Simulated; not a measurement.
## FeSb: exchange against strain, a fit and a prediction

How does one exchange coupling of FeSb follow strain? One row of the series is withheld as a test of the fit.

Main program and level: unnamed code; PBEsol; plane-wave spin-polarised DFT, collinear, PAW, exchange couplings from one run's states; PAW set soft_1.

The database entry behind the starting cell differs from later determinations by our own check (0.1 to 0.3 % short, probably kX units), so it need not match the best structure at ambient conditions.

In doubt: couplings from runs with rigid moments are approximate, which bears on exchange couplings and what follows from them; warnings of the run leave room for a lower electronic state (in some of the runs), so energies may not be the lowest and differences between runs may mislead.

### 1. The starting structure

The structure is hexagonal, space group P6_3/mmc (No. 194). Conventional cell: a = 4.060 Å, b = 4.060 Å, c = 5.130 Å, α = 90.00°, β = 90.00°, γ = 120.00°. Nearest to Fe lie 2 Fe at 2.56 Å and 6 Sb at 2.67 Å. Sb has 6 Fe at 2.67 Å nearest. Farther neighbours are not listed.

### 2. The reference run

input.yaml

```yaml
crystal:
  lattice:
    - [4.06, 0.0, 0.0]
    - [-2.03, 3.5160631394, 0.0]
    - [0.0, 0.0, 5.13]
  atoms:
    - { symbol: Fe, position: [0.0, 0.0, 0.0], spin: 1.6 }
    - { symbol: Fe, position: [0.0, 0.0, 0.5], spin: 1.6 }
    - { symbol: Sb, position: [0.3333333333, 0.6666666667, 0.25] }
    - { symbol: Sb, position: [0.6666666667, 0.3333333333, 0.75] }
magnetization:
  spin_polarized: true
kpoints:
  mp_grid: { grid: [12, 12, 8] }
  band_path:
    path:
      - [0.0, 0.0, 0.0]
      - [0.5, 0.0, 0.0]
      - [0.3333333333, 0.3333333333, 0.0]
      - [0.0, 0.0, 0.0]
      - [0.0, 0.0, 0.5]
      - [0.5, 0.0, 0.5]
      - [0.3333333333, 0.3333333333, 0.5]
    npoints: 11
hamiltonian:
  xc: pbesol
  pseudopotentials: { kind: paw, paw: { folder: soft_1 }, xc_functional: pbe }
scf:
  occupations: { method: fermi_dirac, width: 0.1 }
  lower_state_search: "off"
output:
  write_bands: true
  eigenstates:
    nscf_kmesh: { grid: [12, 12, 8] }
    top_band: c62
    exchange_couplings: { magnetic: [{ species: Fe }], moments: rigid }
checkpoint:
  read: ground.run
```

On the command line:

```bash
dft run input.yaml --threads 4 --pin off --max-ram 8192MiB --backend cpu --events-out ev --progress --plain --runs-dir out
```

Numbers of over 12 decimals in the logs are rounded to 6 here.

The log of the run:

```text
[...]
k-point 0 ↑: bands = [... 27 lower, 12.6027, 13.2365, 13.2365, 14.8706, 14.8706, 14.9962, 17.0638, 17.0638, ... 5 higher]
  k-point 1 ↑: bands = [... 27 lower, 12.4813, 13.1031, 13.1031, 14.8451, 15.0987, 15.0987, 17.0512, 17.0512, ... 5 higher]
  k-point 2 ↑: bands = [... 27 lower, 12.1475, 12.8621, 12.8621, 14.5267, 15.5927, 15.5927, 16.6456, 16.9990, ... 5 higher]
  k-point 94 ↓: bands = [... 27 lower, 13.6474, 14.0434, 14.0434, 14.7068, 14.7068, 14.8303, 14.8303, 19.1851, ... 5 higher]
[key lines of the parts left out:]
SCF converged after 2 iterations
Magnetization: 3.0177 μB (32.5089 up, 29.4911 down)
Free energy (F): -21714.020410 eV
Fermi energy:    14.266612 eV
```

It took 37 s on 4 threads of Intel Xeon Platinum 8488C (Sapphire Rapids), shared host; peak memory 0.98 GiB.

The state is ferromagnetic, the couplings are taken by the formula for rigid moments, and E = −Σ J_ij e_i·e_j over ordered pairs of unit vectors. The series follows the Fe–Fe pairs at 2.56 Å that are the strongest in this run. The other runs scale the cell and the atoms with it by 1 + ε, without relaxing, and converge the same order anew.

### 3. The series

| strain ε (%) | J (meV) | mean-field temperature (K) | largest moment (μB) | cheapest rotation on the mesh | gap |
| --- | --- | --- | --- | --- | --- |
| -4 | 30.67 | 553 | 1.12 | negative | none |
| -2 | 33.23 | 603 | 1.34 | negative | none |
| -1 | 33.94 | 621 | 1.47 | negative | none |
| 0 | 34.28 | 637 | 1.62 | negative | none |
| +1 | ? | ? | ? | ? | ? |
| +2 | 35.83 | 681 | 2.00 | negative | none |
| +4 | 39.14 | 780 | 2.35 | negative | none |

The cheapest rotation is the lowest energy of a small turn of the moments; a negative one marks a state that is not the lowest by its couplings. Wanted: J at strain ε = +1 %.

### 4. The fit

J is a net of several terms, and no law is assured; as a first guess try a power of the distance, |J| ∝ d^(−n), a straight line of ln|J| against ln(1 + ε): ln|J| = a + b ln(1 + ε), with n = −b.

| x = ln(1 + ε) | y = ln\|J\| | x − x̄ | y − ȳ | fit |
| --- | --- | --- | --- | --- |
| -0.04082 | 3.423 | -0.0388 | -0.115 | 3.430 |
| -0.02020 | 3.503 | -0.0182 | -0.0352 | 3.488 |
| -0.01005 | 3.525 | -0.00804 | -0.0140 | 3.516 |
| 0 | 3.535 | 0.00201 | -0.00408 | 3.544 |
| 0.01980 | 3.579 | 0.0218 | 0.0401 | 3.600 |
| 0.03922 | 3.667 | 0.0412 | 0.129 | 3.654 |

With x̄ = -0.002009 and ȳ = 3.539, least squares gives b = Σ(x − x̄)(y − ȳ)/Σ(x − x̄)² = 2.792 and a = ȳ − b x̄ = 3.544. At x = 0.009950 the line gives y = 3.572, so J = 35.6 meV.

### 5. Outcome

| Quantity | Value |
| --- | --- |
| J predicted by the fit | 35.6 meV |
| J of the withheld run | 34.7 meV |
| mean-field temperature of the withheld run | 650 K |
| largest moment of the withheld run | 1.81 μB |
| its cheapest rotation and gap | negative, none |

In words: The fit predicts 35.6 meV, and the withheld run gave 34.7 meV: a miss of 2.6 %. The line holds the rows used within 3 % of J. The mean exponent is n = -2.8; between neighbouring rows it runs from -4.6 to -0.99. This coupling grows as the lattice expands, against what falling overlap alone would give. In 7 of the 7 runs the program gave no Tyablikov temperature (state not lowest). In every row the state is not the lowest by its own couplings, so another order may lie lower. Where the cheapest rotation is negative the state is not the lowest by its own couplings, or nearly so, and the mean-field temperature can be that of another order; the fit is made on J alone. At constrained moments the reference run gives 28.6 meV for these pairs.

**Limits.** Computed site moments are counted inside spheres whose size follows the cell. Couplings at rigid moments can miss size and sign. Atoms were strained with the cell and not relaxed. Temperatures are mean-field values for classical spins, which lie above the model's own transition. Against total energies, these couplings put the other orders at 34 meV («antiferro q=(0,1/2,1/2) +−+−», self-consistent 30), 60 meV («antiferro q=(0,0,1/2) +−+−», self-consistent 52), 105 meV («antiferro q=(0,1/2,0) +−−+», self-consistent 127) and 123 meV («antiferro +−», self-consistent 141) a magnetic atom above «ferro ++» (free energies at a smearing of 0.1 eV; pairs out to 11.2 Å, the last 1 Å of which moves the sums by up to 1.8 meV; q in fractions of the reciprocal vectors of the smallest cell). The cell is a database entry; whether it is the phase that this substance takes at low temperature was not checked, so the results belong to this structure alone. The program's own search for lower states was off in the run that this rests on.

[Logs and program files are shortened in this print: banners, set-up blocks, solver, clock and traceback lines can be left out without a mark of their own.]

[Logs are printed without paths, hosts, clocks, repeated set-up lines and the standing remarks that a program may print on its own settings, such as how far it seeks lower states.]

[Hosts, paths, dates, database ids (printed as entryN), source tags and the programs' standing remarks are cut or masked in the printed files.]

[Where a cell is said to come from a database of computed structures, the database is the Materials Project.]
